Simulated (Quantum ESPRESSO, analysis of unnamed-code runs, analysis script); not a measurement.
# V_O in Li2O (Fm-3m): levels and formation energies (Quantum ESPRESSO)

Aim: transition levels and formation energies of V_O in Li2O (Fm-3m), from a cell of 81 host atoms with 1 O taken out.

Program: Quantum ESPRESSO 7.5. Level of theory: Quantum ESPRESSO plane-wave DFT, PBEsol, GBRV 1.5 PBEsol potentials. Results are calculated unless marked as measured.

## (1) Starting point

The cell holds 80 atoms: 54 Li and 26 O. Its edges and angles: a = 9.787 Å, b = 9.787 Å, c = 9.787 Å, α = 60.0°, β = 60.0°, γ = 60.0°. It derives from Li2O (space group Fm-3m). Nearest the centre at fractional (0.667, 0.333, 0.667): Li31 at 2.00 Å, Li62 at 2.00 Å, Li58 at 2.00 Å, Li44 at 2.00 Å, Li71 at 2.00 Å, Li68 at 2.00 Å, Li34 at 2.00 Å, Li40 at 2.00 Å.

Structure file:

```
CELL_PARAMETERS angstrom
0.00000 6.92069 6.92069
6.92069 0.00000 6.92069
6.92069 6.92069 0.00000
ATOMIC_POSITIONS crystal
Li 0.25000 0.25000 0.25000
Li 0.08333 0.08333 0.08333
O 0.00000 0.00000 0.00000
Li 0.25000 0.25000 0.58333
Li 0.08333 0.08333 0.41667
O 0.00000 0.00000 0.33333
Li 0.25000 0.25000 0.91667
Li 0.08333 0.08333 0.75000
O 0.00000 0.00000 0.66667
Li 0.25000 0.58333 0.25000
Li 0.08333 0.41667 0.08333
O 0.00000 0.33333 0.00000
Li 0.25000 0.58333 0.58333
Li 0.08333 0.41667 0.41667
O 0.00000 0.33333 0.33333
Li 0.25000 0.58333 0.91667
Li 0.08333 0.41667 0.75000
O 0.00000 0.33333 0.66667
Li 0.25000 0.91667 0.25000
Li 0.08333 0.75000 0.08333
O 0.00000 0.66667 0.00000
Li 0.25000 0.91667 0.58333
Li 0.08333 0.75000 0.41667
O 0.00000 0.66667 0.33333
Li 0.25000 0.91667 0.91667
Li 0.08333 0.75000 0.75000
O 0.00000 0.66667 0.66667
Li 0.58333 0.25000 0.25000
Li 0.41667 0.08333 0.08333
O 0.33333 0.00000 0.00000
Li 0.58333 0.25000 0.58333
Li 0.41667 0.08333 0.41667
O 0.33333 0.00000 0.33333
Li 0.58333 0.25000 0.91667
Li 0.41667 0.08333 0.75000
O 0.33333 0.00000 0.66667
Li 0.58333 0.58333 0.25000
Li 0.41667 0.41667 0.08333
O 0.33333 0.33333 0.00000
Li 0.58333 0.58333 0.58333
Li 0.41667 0.41667 0.41667
O 0.33333 0.33333 0.33333
Li 0.58333 0.58333 0.91667
Li 0.41667 0.41667 0.75000
O 0.33333 0.33333 0.66667
Li 0.58333 0.91667 0.25000
Li 0.41667 0.75000 0.08333
O 0.33333 0.66667 0.00000
Li 0.58333 0.91667 0.58333
Li 0.41667 0.75000 0.41667
O 0.33333 0.66667 0.33333
Li 0.58333 0.91667 0.91667
Li 0.41667 0.75000 0.75000
O 0.33333 0.66667 0.66667
Li 0.91667 0.25000 0.25000
Li 0.75000 0.08333 0.08333
O 0.66667 0.00000 0.00000
Li 0.91667 0.25000 0.58333
Li 0.75000 0.08333 0.41667
O 0.66667 0.00000 0.33333
Li 0.91667 0.25000 0.91667
Li 0.75000 0.08333 0.75000
O 0.66667 0.00000 0.66667
Li 0.91667 0.58333 0.25000
Li 0.75000 0.41667 0.08333
O 0.66667 0.33333 0.00000
Li 0.91667 0.58333 0.58333
Li 0.75000 0.41667 0.41667
O 0.66667 0.33333 0.33333
Li 0.91667 0.58333 0.91667
Li 0.75000 0.41667 0.75000
Li 0.91667 0.91667 0.25000
Li 0.75000 0.75000 0.08333
O 0.66667 0.66667 0.00000
Li 0.91667 0.91667 0.58333
Li 0.75000 0.75000 0.41667
O 0.66667 0.66667 0.33333
Li 0.91667 0.91667 0.91667
Li 0.75000 0.75000 0.75000
O 0.66667 0.66667 0.66667
```

The host's dielectric constants go in as inputs: 2.94 for the electrons alone, 7.43 with the ions, from a response run on this crystal (DFPT, PBEsol, ph.x of Quantum ESPRESSO) at that run's own cell.

The relaxed host is scaled by +0.7 % along all axes; the dielectric constants are those of the unstrained host.

The cell's shortest repeat is 9.8 Å.

## (2) Quantum ESPRESSO: the charge states

Each charge needs its own total energy at its own relaxed structure. These runs start from structures relaxed at a lower cutoff in the same cell. A uniform background keeps charged cells neutral.

Method: Quantum ESPRESSO plane-wave DFT, PBEsol, GBRV 1.5 PBEsol potentials. One state in full; the table below says how the others differ.

Input file pw.in:

```
&CONTROL
  calculation = 'relax'
  prefix = 'pwscf'
  outdir = './tmp'
  pseudo_dir = './pseudo'
  tprnfor = .true.
  disk_io = 'low'
  nstep = 70
  forc_conv_thr = 0.00097
  etot_conv_thr = 0.0001
/
&SYSTEM
  ibrav = 0
  nat = 80
  ntyp = 2
  ecutwfc = 40
  ecutrho = 324
  nbnd = 162
  occupations = 'fixed'
  tot_charge = 2
  nosym = .true.
/
&ELECTRONS
  conv_thr = 8d-08
  electron_maxstep = 100
  mixing_beta = 0.5
/
&IONS
  ion_dynamics = 'bfgs'
/
ATOMIC_SPECIES
Li     6.9400 li_pbesol_v1.4.uspp.F.UPF
O     15.9990 o_pbesol_v1.2.uspp.F.UPF
CELL_PARAMETERS angstrom
   0.0000000000    6.9206940246    6.9206940246
   6.9206940246    0.0000000000    6.9206940246
   6.9206940246    6.9206940246    0.0000000000
ATOMIC_POSITIONS crystal
Li     0.2502859820    0.2502649846    0.2504189249
Li     0.0845627235    0.0797089425    0.0849194753
[... 28 atom lines left out ...]
Li     0.5699928598    0.2369773905    0.5693938460
[... 2 atom lines left out ...]
Li     0.5696158863    0.2372999432    0.9574387888
[... 5 atom lines left out ...]
Li     0.5702972197    0.6235629361    0.5695160242
[... 3 atom lines left out ...]
Li     0.3755715523    0.4305841978    0.7645854361
O      0.3356876705    0.3336636135    0.6666593365
[... 8 atom lines left out ...]
O      0.3356130031    0.6648025222    0.6667208393
[... 2 atom lines left out ...]
O      0.6667763411    0.0026387481   -0.0021507941
Li     0.9581534141    0.2365639325    0.5696305015
[... 3 atom lines left out ...]
Li     0.7641657801    0.0431242771    0.7635259918
O      0.6665877334    0.0026737349    0.6664721647
[... 4 atom lines left out ...]
Li     0.7643386766    0.4309908865    0.3751101335
[... 2 atom lines left out ...]
Li     0.7645838430    0.4313093793    0.7637829693
[... 8 atom lines left out ...]
O      0.6671582272    0.6650208001    0.6664705705
K_POINTS crystal
1
0.25 0.25 0.25 1.0
```

Input file pp_potential.in:

```
&INPUTPP
  prefix = 'pwscf'
  outdir = './tmp'
  filplot = 'potential.dat'
  plot_num = 11
/
&PLOT
  nfile = 1
  filepp(1) = 'potential.dat'
  iflag = 3
  output_format = 6
  fileout = 'potential.cube'
/
```

The run is started by

```sh
> OMP_NUM_THREADS=1 mpirun -n 2 pw.x -in pw.in > pw.out
> OMP_NUM_THREADS=1 mpirun -n 2 pp.x -in pp_potential.in > pp_potential.out
```

The program printed:

```text
[shortened: banners, details of potentials and solvers, and blank lines are left out]
     bravais-lattice index     =            0
     lattice parameter (alat)  =      18.4954  a.u.
     unit-cell volume          =    4473.7895 (a.u.)^3
     number of atoms/cell      =           80
     number of atomic types    =            2
     number of electrons       =       316.00
     number of Kohn-Sham states=          162
     kinetic-energy cutoff     =      40.0000  Ry
     charge density cutoff     =     324.0000  Ry
     scf convergence threshold =      8.0E-08
     mixing beta               =       0.5000
     number of iterations used =            8  plain     mixing
     energy convergence thresh.=      1.0E-04
     force convergence thresh. =      9.7E-04
     Exchange-correlation= SLA  PW   PSX  PSC
                           (   1   4  10   8   0   0   0)
     nstep                     =           70
     crystal axes: (cart. coord. in units of alat)
               a(1) = (   0.000000   0.707107   0.707107 )
               a(2) = (   0.707107   0.000000   0.707107 )
               a(3) = (   0.707107   0.707107   0.000000 )
     PseudoPot. # 1 for Li read from file:
     li_pbesol_v1.4.uspp.F.UPF
     Pseudo is Ultrasoft, Zval =  3.0
     PseudoPot. # 2 for O  read from file:
     o_pbesol_v1.2.uspp.F.UPF
     Pseudo is Ultrasoft + core correction, Zval =  6.0
[...]
atomic species   valence    mass     pseudopotential
     Li                3.00     6.94000     Li( 1.00)
     O                 6.00    15.99900     O ( 1.00)
     No symmetry found
     site n.     atom                  positions (alat units)
         1        Li     tau(   1) = (   0.3540370   0.3540518   0.3539430  )
[...]
number of k points=     1
                       cart. coord. in units 2pi/alat
        k(    1) = (   0.1767767   0.1767767   0.1767767), wk =   2.0000000
     Dense  grid:   440223 G-vectors     FFT dimensions: ( 108, 108, 108)
     Smooth grid:   153421 G-vectors     FFT dimensions: (  75,  75,  75)
     starting charge     293.6563, renormalised to     316.0000
     Self-consistent Calculation
     iteration #  1     ecut=    40.00 Ry     beta= 0.50
     total energy              =   -1621.54176117 Ry
     estimated scf accuracy    <       2.48893796 Ry
     iteration #  2     ecut=    40.00 Ry     beta= 0.50
[...]
total energy              =   -1621.45391359 Ry
     estimated scf accuracy    <       0.00000029 Ry
     iteration # 11     ecut=    40.00 Ry     beta= 0.50
[...]
k = 0.1768 0.1768 0.1768 ( 19137 PWs)   bands (ev):
   -39.8089 -39.7940 -39.7865 -39.7861 -39.7735 -39.7668 -39.7659 -39.7516
[...]
highest occupied, lowest unoccupied level (ev):     2.5749    5.2969
!    total energy              =   -1621.45391365 Ry
     estimated scf accuracy    <       0.00000007 Ry
[...]
convergence has been achieved in  11 iterations
     Forces acting on atoms (cartesian axes, Ry/au):
     atom    1 type  1   force =    -0.00009907    0.00019359    0.00011518
[...]
Total force =     0.004423     Total SCF correction =     0.000237
[...]
bfgs converged in   1 scf cycles and   0 bfgs steps
[...]
End of BFGS Geometry Optimization
     Final energy             =   -1621.4539136515 Ry
[...]
ATOMIC_POSITIONS (crystal)
Li               0.2502859820        0.2502649846        0.2504189249
[...]
JOB DONE.
```

The job ended after 2.3 min (2 MPI ranks of Arm Neoverse V2, shared host; peak memory 1.7 GiB; 4.6 min of CPU time).

The runs, on 2 MPI ranks of Arm Neoverse V2, shared host:

```tsv
charge	moment held (μB)	k-points	occupations	outcome	force calls	largest force component (eV/Å)	time
0	no spin	one point at (¼, ¼, ¼)	fixed	converged	1	0.017	2.5 min
+2	no spin	one point at (¼, ¼, ¼)	fixed	converged	1	0.021	2.3 min
+1	1	one point at (¼, ¼, ¼)	fixed	converged	1	0.015	5.5 min
```

## (3) Corrections and levels

A charged cell interacts with its periodic copies and the background. The energy of a point charge, screened by the host's static dielectric constant, removes the leading part. The potential at far atoms (Gaussian weight of 0.7 Å), less the host's and less the model's, gives a shift, which enters times the charge.

The host is the defect-free supercell at the same k-points; band edges come from the unit cell, dense mesh. Chemical potentials: Li (bcc) and O (O2 molecule), in the same program.

Quantum ESPRESSO, by state, in eV:

```tsv
charge	moment (μB)	energy over the host, electrons at the valence top	point-charge term	shift at far sites	its spread	correction
0	0	442.989	0.000	-0.144	0.029	0.000
+1	1	440.284	0.321	-0.169	0.053	0.152
+2	0	438.304	1.285	-0.212	0.082	0.861
```

Potentials at atomic sites for charge +1, some of the atoms:

```tsv
atom	distance from the model charge, at the starting site (Å)	potential less the host's (eV)	point-charge model (eV)
Li31	2.179	-0.157	-0.277
Li58	2.189	-0.143	-0.273
O57	3.256	-0.138	-0.020
O39	3.260	-0.137	-0.019
Li35	3.849	-0.116	0.050
Li29	3.854	-0.114	0.050
Li78	3.860	-0.115	0.051
Li7	3.861	-0.117	0.051
Li64	3.865	-0.114	0.051
O6	4.624	-0.173	0.109
Li79	5.019	-0.038	0.089
Li46	5.026	-0.029	0.089
Li65	5.028	-0.036	0.090
O27	5.648	-0.063	0.108
Li47	5.989	-0.117	0.133
Li19	5.994	-0.117	0.133
```

Levels between the charges obtained, the lowest state of each, in eV from the valence top:

```tsv
level	corrected	uncorrected
(+2/+1)	1.271	1.980
(+1/0)	2.553	2.705
```

Limit set by the element alone; other compounds of these elements are not counted. Chemical potentials from the elements' reference states: Li 0.00 eV, O -5.64 eV. Formation energy by charge state (Li-rich; gap 4.85 eV):

```tsv
charge	at valence top (eV)	at conduction bottom (eV)	correction included (eV)
+2	-2.92	6.78	0.86
+1	-1.65	3.20	0.15
0	0.90	0.90	0.00
```

```csv
Fermi level (eV),lowest formation energy (eV)
0.00,-2.92
0.44,-2.04
0.88,-1.16
1.32,-0.33
1.76,0.11
2.20,0.55
2.65,0.90
3.09,0.90
3.53,0.90
3.97,0.90
4.41,0.90
4.85,0.90
```

Limit set by the element alone; other compounds of these elements are not counted. Chemical potentials from the elements' reference states: O 0.00 eV, Li -2.82 eV. Formation energy by charge state (O-rich; gap 4.85 eV):

```tsv
charge	at valence top (eV)	at conduction bottom (eV)	correction included (eV)
+2	2.72	12.42	0.86
+1	3.99	8.84	0.15
0	6.54	6.54	0.00
```

| Fermi level (eV) | lowest formation energy (eV) |
| --- | --- |
| 0.00 | 2.72 |
| 0.44 | 3.60 |
| 0.88 | 4.48 |
| 1.32 | 5.31 |
| 1.76 | 5.75 |
| 2.20 | 6.19 |
| 2.65 | 6.54 |
| 3.09 | 6.54 |
| 3.53 | 6.54 |
| 3.97 | 6.54 |
| 4.41 | 6.54 |
| 4.85 | 6.54 |

## (4) Outcome

| Item | Value |
| --- | --- |
| gap of the host | 4.85 eV |
| level (plus 2/plus 1) | 1.27 eV above the valence top |
| level (plus 1/0) | 2.55 eV above the valence top |
| formation energy at charge plus 2, Fermi level at the valence top, the exchanged atoms from their elements | 2.72 eV |
| formation energy at charge plus 1, Fermi level at the valence top, the exchanged atoms from their elements | 3.99 eV |
| formation energy at charge 0, Fermi level at the valence top, the exchanged atoms from their elements | 6.54 eV |

With Quantum ESPRESSO, V_O has (+2/+1) at 1.27 and (+1/0) at 2.55 eV above the valence top, in a gap of 4.85 eV (charges 0 to +2 were run). The largest correction, 0.861 eV at charge +2, is 1.285 eV from the point charge and -0.423 eV from the shift. The cell is strained by 0.70 % along each axis, and the dielectric constants are those of the unstrained crystal. The potential shift scatters over the far sites; times the charge that is up to 0.16 eV, a measure of how far the corrections hold. Under Li-rich conditions the lowest formation energy of the charges run is negative for Fermi levels from 0.00 to 1.65 eV. The elemental reference is the O2 molecule, taken at 0 K, with no correction of the binding and no zero-point energy. Limits: one k-point off the zone centre stands for the whole zone; PBEsol makes the gap too small and tends to spread out bound carriers.

[Logs are printed without paths, hosts, clocks, repeated set-up lines and the standing remarks that a program may print on its own settings, such as how far it seeks lower states.]

[Hosts, paths, dates, database ids (printed as entryN), source tags and the programs' standing remarks are cut or masked in the printed files.]

[Where a table of states has a column of steps, it counts the stored structures, which are thinned; the runs took as many ionic steps or more.]

[For some hosts the program warned that the k-mesh of the response run may be too coarse for force constants and the static dielectric constant; such warnings are not shown here.]
